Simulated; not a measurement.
G0W0 rungs for ReS2 (layers cut from the bulk crystal).

The cell holds 12 atoms: 8 S and 4 Re. Cell: a = 6.358 Å, b = 6.460 Å, c = 30.200 Å, α = 90.0°, β = 90.0°, γ = 61.2°. It derives from ReS2. Vacuum lies along c.

```xyz
12
Lattice="6.3577 -0.0034 0.0000 3.1191 5.6574 0.0000 0.0000 0.0000 30.2000" Properties=species:S:1:pos:R:3
S     4.6772    4.3508   13.3474
S     7.9552    4.0963   13.5249
S     6.2796    1.4859   13.7403
S     3.2431    1.3166   13.9070
Re    6.1421    3.6216   15.0465
Re    3.3410    3.4759   15.0866
Re    1.4120    0.2413   15.1134
Re    4.9686    0.0922   15.1535
S     1.5099    2.4005   16.2930
S     4.8310    2.2279   16.4597
S     6.2745    5.2749   16.6751
S     3.1950    5.0238   16.8526
```

The structure was relaxed with PBE-D3(BJ). The runs that relaxed it are not among those shown. Spin-orbit coupling is left out unless a run names it.

Runs so far (start PBE, PAW set soft_1 files, 3×3×1 mesh). Times are wall times on 1 × NVIDIA H100 80GB HBM3 (shared by 6 runs) with 3 threads of AMD EPYC 7R13 (Zen 3), shared host, good to a factor of about two.

```
bands summed  cutoff (eV)  gap on the mesh (eV)  time
         317         22.5                 2.177  24 s
         798           45                 2.237  38 s
```

**Question.** What should the next rung give, with 1656 bands and screening to 75 eV, and where is the limit?

The error falls about as one over the bands when the cutoff rises with them. A line through the two highest rungs given predicts 2.257 eV; the run gave 2.259 eV, close to it. The two highest rungs put the limit near 2.280 eV, the pair below near 2.276 eV; their difference is a rough measure of what is unsettled in bands and cutoff; the mesh is a separate error.

Gaps are over the mesh's points; an edge off the mesh would be missed. Limits: not at the basis limit; coarse mesh for a sheet; no spin polarisation; d states lean on the start; no spin-orbit coupling.

[Paths, hosts, dates, memory and timing lines, banners, echoed tables and standing remarks are left out of the program output.]

[Logs are printed without paths, hosts, clocks, repeated set-up lines and the standing remarks that a program may print on its own settings, such as how far it seeks lower states.]

[Runs of the session that timed out or met a known fault of the program may be left out.]

[Cells called generated may have been cut or substituted from an entry of the Crystallography Open Database or the Materials Project.]

[Hosts, paths, dates, database ids (printed as entryN), source tags and the programs' standing remarks are cut or masked in the printed files.]
